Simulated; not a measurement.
## The energy per atom of solid Br2 (Cmce)

A reference phase for chemical potentials: solid Br2 (Cmce).

Program: an electronic-structure code. Level of theory: plane-wave PAW DFT, r2SCAN; relaxation of a reference phase for chemical potentials; PAW set soft_1. Results are calculated unless marked as measured.

## 1. Set-up

The structure is orthorhombic, space group Cmce (No. 64). Conventional cell: a = 6.567 Å, b = 4.468 Å, c = 8.694 Å, α = 90.00°, β = 90.00°, γ = 90.00°. Nearest to Br lie 1 Br at 2.30 Å.

## 2. Reference phase

Cell and atoms are relaxed together, until forces and stress fall under their thresholds.

File r2scan/input.yaml:

```yaml
crystal:
  lattice:
    - [3.2836, -2.2339, 0.0]
    - [3.2836, 2.2339, 0.0]
    - [0.0, 0.0, 8.6938]
  atoms:
    - { symbol: Br, position: [0.861, 0.139, 0.1114] }
    - { symbol: Br, position: [0.639, 0.361, 0.6114] }
    - { symbol: Br, position: [0.139, 0.861, 0.8886] }
    - { symbol: Br, position: [0.361, 0.639, 0.3886] }
basis:
  ecutwfc: 500
  xc_grid: 2
hamiltonian:
  xc: r2scan
  pseudopotentials: { kind: paw, paw: { folder: soft_1 } }
kpoints:
  mp_grid: { grid: [7, 7, 3] }
scf:
  occupations: { method: fermi_dirac, width: 0.01 }
  max_iter: 150
output:
  forces: true
  stress: true
relax:
  f_tol: 0.01
  max_steps: 60
  cell: {}
checkpoint:
  write: "../r2scan.run"
  compress: false
  write_wavefunctions: false
  write_every: 100000
```

Launch:

```
$ dft run input.yaml --threads 2 --pin off --max-ram 7536MiB --backend cpu --events-out ev --progress --plain --runs-dir out
```

Numbers of over 12 decimals in the logs are rounded to 6 here.

Output:

```text
[... repeated set-up lines and file paths are left out, and long positions are rounded to six places ...]
Engine: dft, aarch64-unknown-linux-gnu
Pseudopotentials: kind: paw
Pseudopotential: Br, paw, valence charge 7, recommended cutoff 500 eV (meta_gga), soft_1/Br.paw
Functional definition: r2SCAN
  parameter k0 = 0.174
  parameter k1 = 0.065
  parameter a1 = 4.9479
  exchange = r2scan_x(k0 = k0, k1 = k1, a1 = a1)
  correlation = r2scan_c
Crystal: 4 atoms, lattice volume = 127.542 Å³
Basis set: ecut = 500 eV, 3233 PW (Γ), exchange–correlation on 60×60×128 points (8 copies of the dense FFT grid, shifted against one another)
Bands: 18, of which v1, the nominal top of the filled ones, is band 14 counted from 1 (13 counted from 0)
Symmetry: 8 space group operations
Space group: Cmce (ITA 64), of the structure as read, at distance tolerance 5.0e-5 Å
k-points: 32 of 147
Non-local potential: Br, projectors of the file, l = 0: 2, l = 1: 2, l = 2: 2
PAW form: soft (Blöchl's): semilocal exchange-correlation on the pseudo side does not see the compensation charge
PAW frozen core: Br, regenerated for the run's functional (the file was generated under x = pbe(κ = 0.804, μ = 0.219515), c = pbe(β = 0.066725))
PAW one-centre angular grid: Br, 302 points (default); XC on 160 Gauss nodes
Initial density: superposition of atomic densities (chi_scale 0.1, normalization cell)
Initial wavefunctions: pseudopotential atomic-orbital guess
Functional: x = r2scan, c = r2scan; τ floored in thin density (d = 2e-4 eV/Å³)
SCF iter   1: F=—  HF=-11171.729105 eV  |F-HF|=—  |Δ(HF+E_count)|=         —  Δρ=3.71e-2  dr2=1.17e0  dr2_τ=2.68e-2  ethr=3.10e-3  ⟨swp⟩=7.0  Hψ=3201  notcnv=0
preconditioner: auto → Resta (q_TF=auto, 2.119 Å⁻¹)  ε∞=3.4  [insulator: Δε(μ)=2.314 eV  Ē_g=11.240 eV  σ=0.010 eV  W_gap=1.00  n_scr=22 (ndim 8)  ℏωp=17.4 eV  f_vac=0.001  D(μ)=0.00/eV (n_scr^D=0)  ε∞_Penn≈3.4]
SCF iter   2: F=—  HF=-11171.497725 eV  |F-HF|=—  |Δ(HF+E_count)|=   2.31e-1  Δρ=1.95e-2  dr2=3.30e-1  dr2_τ=1.89e-2  ethr=3.10e-3  ⟨swp⟩=2.0  Hψ=960  notcnv=0
SCF iter   3: F=—  HF=-11171.420789 eV  |F-HF|=—  |Δ(HF+E_count)|=   7.69e-2  Δρ=1.42e-3  dr2=1.91e-3  dr2_τ=1.87e-4  ethr=1.18e-3  ⟨swp⟩=3.0  Hψ=1142  notcnv=0
SCF iter   4: F=—  HF=-11171.422046 eV  |F-HF|=—  |Δ(HF+E_count)|=   1.26e-3  Δρ=4.06e-4  dr2=2.36e-4  dr2_τ=4.87e-6  ethr=6.83e-6  ⟨swp⟩=2.0  Hψ=1405  notcnv=0
SCF iter   5: F=—  HF=-11171.422271 eV  |F-HF|=—  |Δ(HF+E_count)|=   2.25e-4  Δρ=5.41e-5  dr2=3.76e-6  dr2_τ=2.65e-7  ethr=8.44e-7  ⟨swp⟩=2.0  Hψ=1034  notcnv=0
SCF iter   6: F=—  HF=-11171.422276 eV  |F-HF|=—  |Δ(HF+E_count)|=   5.14e-6  Δρ=7.97e-6  dr2=9.86e-8  dr2_τ=1.41e-8  ethr=3.57e-10  ⟨swp⟩=4.1  Hψ=2691  notcnv=0
SCF iter   7: F=-11171.422276 eV  HF=-11171.422276 eV  |F-HF|=3.87e-9  |Δ(HF+E_count)|=   8.73e-8  Δρ=1.49e-6  dr2=2.73e-9  dr2_τ=3.31e-10  ethr=3.52e-10  ⟨swp⟩=3.0  Hψ=2161  notcnv=0
SCF 1 converged in 7 iterations: F = -11171.422276 eV  dr2 = 2.73e-9
  greatest PAW one-centre occupation: 0.929 electrons in one spin orbital (limit 2), on the Br atom at site 3 (counted from 0), in its partial waves of l = 0
relax step   1: F+E_penalty+E_count = -11171.42227622 eV  Δ(F+E_penalty+E_count) = +0.000e0 eV  max|allowed force component| = 4.296e-1 eV/Å  Δτ_max = 0.0000 Å  P = +1.060 GPa  Ω = 127.542 Å³  (7 SCF iters, dr2 threshold 1.00e-7 eV, accepted)
[... the SCF cycles and remarks between the steps are left out from here to the last step ...]
relax step   2: F+E_penalty+E_count = -11171.45863945 eV  Δ(F+E_penalty+E_count) = -3.636e-2 eV  max|allowed force component| = 8.575e-2 eV/Å  Δτ_max = 0.0396 Å  P = +0.327 GPa  Ω = 129.600 Å³  energy of the carried Pulay correction = -2.149e-4 eV  (5 SCF iters, dr2 threshold 4.00e-7 eV, accepted)
relax step   3: F+E_penalty+E_count = -11171.46929850 eV  Δ(F+E_penalty+E_count) = -1.066e-2 eV  max|allowed force component| = 3.472e-2 eV/Å  Δτ_max = 0.0173 Å  P = -0.173 GPa  Ω = 131.783 Å³  energy of the carried Pulay correction = -4.392e-4 eV  (5 SCF iters, dr2 threshold 4.00e-7 eV, accepted)
relax step   4: F+E_penalty+E_count = -11171.47314376 eV  Δ(F+E_penalty+E_count) = -3.845e-3 eV  max|allowed force component| = 4.673e-2 eV/Å  Δτ_max = 0.0034 Å  P = +0.141 GPa  Ω = 132.630 Å³  energy of the carried Pulay correction = -5.251e-4 eV  (5 SCF iters, dr2 threshold 4.00e-7 eV, accepted)
relax step   5: F+E_penalty+E_count = -11171.47515882 eV  Δ(F+E_penalty+E_count) = -2.015e-3 eV  max|allowed force component| = 1.168e-2 eV/Å  Δτ_max = 0.0108 Å  P = -0.001 GPa  Ω = 132.631 Å³  energy of the carried Pulay correction = -5.252e-4 eV  (4 SCF iters, dr2 threshold 4.00e-7 eV, accepted)
relax step   6: F+E_penalty+E_count = -11171.47669560 eV  Δ(F+E_penalty+E_count) = -1.537e-3 eV  max|allowed force component| = 1.955e-2 eV/Å  Δτ_max = 0.0256 Å  P = +0.031 GPa  Ω = 132.341 Å³  energy of the carried Pulay correction = -4.959e-4 eV  (6 SCF iters, dr2 threshold 3.60e-8 eV, accepted)
relax step   7: F+E_penalty+E_count = -11171.47697329 eV  Δ(F+E_penalty+E_count) = -2.777e-4 eV  max|allowed force component| = 3.339e-3 eV/Å  Δτ_max = 0.0089 Å  P = +0.007 GPa  Ω = 132.320 Å³  energy of the carried Pulay correction = -4.938e-4 eV  (5 SCF iters, dr2 threshold 2.39e-8 eV, accepted)
Basis set: ecut = 500 eV, 3365 PW (Γ), exchange–correlation on 64×64×128 points (8 copies of the dense FFT grid, shifted against one another)
Initial wavefunctions: pseudopotential atomic-orbital guess (no wavefunctions were taken with the density)
iter 1 solved again at ethr=1.47e-7 eV; its pass at ethr=3.10e-3 eV (dr2=4.11e-5 eV) is discarded
SCF iter   1: F=—  HF=-11171.477556 eV  |F-HF|=—  |Δ(HF+E_count)|=         —  Δρ=6.57e-5  dr2=4.46e-7  dr2_τ=2.07e-6  ethr=1.47e-7  ⟨swp⟩=3.6  Hψ=5159  notcnv=0
SCF iter   2: F=—  HF=-11171.477562 eV  |F-HF|=—  |Δ(HF+E_count)|=   5.83e-6  Δρ=3.42e-5  dr2=1.21e-7  dr2_τ=2.99e-7  ethr=1.59e-9  ⟨swp⟩=2.0  Hψ=1024  notcnv=0
SCF iter   3: F=—  HF=-11171.477563 eV  |F-HF|=—  |Δ(HF+E_count)|=   1.30e-6  Δρ=7.36e-7  dr2=3.14e-10  dr2_τ=1.29e-10  ethr=4.34e-10  ⟨swp⟩=2.0  Hψ=1024  notcnv=0
SCF iter   4: F=—  HF=-11171.477563 eV  |F-HF|=—  |Δ(HF+E_count)|=   2.94e-9  Δρ=2.70e-7  dr2=4.69e-11  dr2_τ=1.44e-11  ethr=1.00e-12  ⟨swp⟩=5.0  Hψ=2496  notcnv=0
SCF iter   5: F=-11171.477563 eV  HF=-11171.477563 eV  |F-HF|=5.46e-12  |Δ(HF+E_count)|=  1.66e-10  Δρ=3.53e-8  dr2=1.92e-12  dr2_τ=1.78e-13  ethr=1.00e-12  ⟨swp⟩=4.0  Hψ=2048  notcnv=0
SCF 8 converged in 5 iterations: F = -11171.477563 eV  dr2 = 1.92e-12
relax step   8: F+E_penalty+E_count = -11171.47756322 eV  Δ(F+E_penalty+E_count) = -5.899e-4 eV  max|allowed force component| = 3.333e-3 eV/Å  Δτ_max = 0.0000 Å  P = +0.008 GPa  Ω = 132.320 Å³  stress off target by 2.30e-2 GPa  SCF on the basis re-selected at this cell (its energy is not comparable with the rows above)  (5 SCF iters)
basis re-selected at this cell: Δ(F+E_penalty+E_count) = -5.899e-4 eV, ΔP = +0.001 GPa vs the last step (what re-selecting the basis moved, of the pressure what is left beyond the Pulay correction that the steps carried, after the strain that the cell walked [...]
SCF converged after 5 iterations
Free energy (F): -11171.477563 eV
Harris-Foulkes:  -11171.477563 eV  (|F-HF|=5.46e-12)
Internal energy: -11171.477563 eV  (E = F + TS)
E sigma→0 (E₀):  -11171.477563 eV
Fermi energy:    2.341879 eV
--- Per-component energies (eV) ---
  E_band       = -120.971830
  E_kinetic    = 520.638878
  E_local      = -842.987929  (includes V_loc(G=0)·N_el)
  E_nonlocal   = 206.111090
  E_hartree    = 231.021226
  E_xc         = -729.222504
  E_vxc        = -470.196064  (∫ρ·V_xc dr)
  E_paw        = -9347.184188  (= ΣΔE_a)
  E_vpaw       = -19.526408  (= ΣTr[D̂ρ^β])
  E_aug_tail   = -0.000004  (compensation charges beyond the density's cutoff)
  E_vtau       = 22.946147  (kinetic-family band-sum trace: ∫τ·v_τ [+ j·A + Jᵃ·Aᵃ] dr)
  E_ewald      = -1209.221359
  E_core_change = -0.632773  (= ΣΔE_core)
  E_smearing   = -0.000000  (= −TS)
  E_closure    = 0.000000  (closes the sum)
  Σ components = -11171.477563   (vs F -11171.477563, Δ=0.00e0)
--- Forces (eV/Å), atoms counted from 1 ---
  atom   1  Br    -0.00000000     0.00260133     0.00333257
  atom   2  Br     0.00000000    -0.00260133     0.00333257
  atom   3  Br     0.00000000    -0.00260133    -0.00333257
  atom   4  Br    -0.00000000     0.00260133    -0.00333257
  max |Σ_I F_I| component: 1.73e-18 eV/Å
--- Stress (GPa, compression-positive) ---
       -0.004274       0.000000       0.000000
        0.000000       0.003939       0.000000
        0.000000       0.000000       0.022984
  P = ⅓ Tr σ = 0.0075 GPa (0.075 kbar)
--- Relaxed structure (7 steps of the walk, 7 accepted, 1 SCFs on fresh bases) ---
  F+E_penalty+E_count = -11171.47756322 eV   max|allowed force component| = 3.333e-3 eV/Å   (the final SCF, on the basis selected at the relaxed cell)
  cell:  # Å, volume = 132.3201 Å³
    - [3.556961, -2.123328, 0]
    - [3.556961, 2.123328, 0]
    - [0, 0, 8.759909]
  atoms:
    - { symbol: Br, position: [0.860058, 0.139942, 0.115915] }
    - { symbol: Br, position: [0.639942, 0.360058, 0.615915] }
    - { symbol: Br, position: [0.139942, 0.860058, 0.884085] }
    - { symbol: Br, position: [0.360058, 0.639942, 0.384085] }
```

Wall time 37 s (2 threads of Arm Neoverse V2, shared host); peak memory 0.43 GiB; 68 s of CPU time.

The steps of the relaxation:

| step | energy less that of the first step (eV) | largest force component (eV/Å) | pressure (GPa) | volume (Å³) |
| --- | --- | --- | --- | --- |
| 1 | 0.0000 | 0.4296 | 1.06 | 127.54 |
| 2 | -0.0364 | 0.0857 | 0.33 | 129.60 |
| 3 | -0.0470 | 0.0347 | -0.17 | 131.78 |
| 4 | -0.0509 | 0.0467 | 0.14 | 132.63 |
| 5 | -0.0529 | 0.0117 | 0.00 | 132.63 |
| 6 | -0.0544 | 0.0196 | 0.03 | 132.34 |
| 7 | -0.0547 | 0.0033 | 0.01 | 132.32 |
| 8* | -0.0553 | 0.0033 | 0.01 | 132.32 |

Relaxation steps marked * repeat the geometry before them on a plane-wave basis chosen anew for their cell, so energy and pressure can jump there.

Forces are held to the 8 operations that the run works with; a distortion that breaks them can't arise in this run.

| conventional cell, symmetrised | before | after | change |
| --- | --- | --- | --- |
| a (Å) | 6.567 | 7.114 | +8.3 % |
| b (Å) | 4.468 | 4.247 | -4.9 % |
| c (Å) | 8.694 | 8.760 | +0.8 % |
| volume (Å³/atom) | 31.89 | 33.08 | +3.7 % |

The atoms that moved most (Å, as changes of fractional coordinates times the final cell):

| atom | dx | dy | dz | length |
| --- | --- | --- | --- | --- |
| Br1 | 0.000 | 0.004 | 0.040 | 0.040 |
| Br4 | 0.000 | 0.004 | -0.040 | 0.040 |
| Br3 | 0.000 | -0.004 | -0.040 | 0.040 |
| Br2 | 0.000 | -0.004 | 0.040 | 0.040 |

Final coordinates:

```xyz
4
Lattice="3.5570 -2.1233 0.0000 3.5570 2.1233 0.0000 0.0000 0.0000 8.7599" Properties=species:S:1:pos:R:3 pbc="T T T"
Br    3.5570   -1.5290    1.0154
Br    3.5570   -0.5943    5.3954
Br    3.5570    1.5290    7.7445
Br    3.5570    0.5943    3.3646
```

Numbers from this step:

```yaml
energy_per_atom_on_the_program_s_zero: -2792.8694 eV
```

The relaxation ends with a largest force component of 0.0033 eV/Å and a pressure of 0.01 GPa.

## 3. Results

- volume per atom, start and end: 31.89 and 33.08 Å³
- cell vectors at the end, lengths: 4.143, 4.143, 8.760 Å

**Reading.** The cell grew by 3.7 % in volume. From the first step to the last the energy fell by 0.055 eV, across changes of basis, and the largest move was 0.040 Å (Br1 and 3 other atoms alike). The energy per atom is on the program's own zero and has a meaning only in differences between runs alike.

[Logs are printed without paths, hosts, clocks, repeated set-up lines and the standing remarks that a program may print on its own settings, such as how far it seeks lower states.]

[Elemental Th, Pa, Ac and Ra were run at their measured lattice, without relaxation.]

[Hosts, paths, dates, database ids (printed as entryN), source tags and the programs' standing remarks are cut or masked in the printed files.]
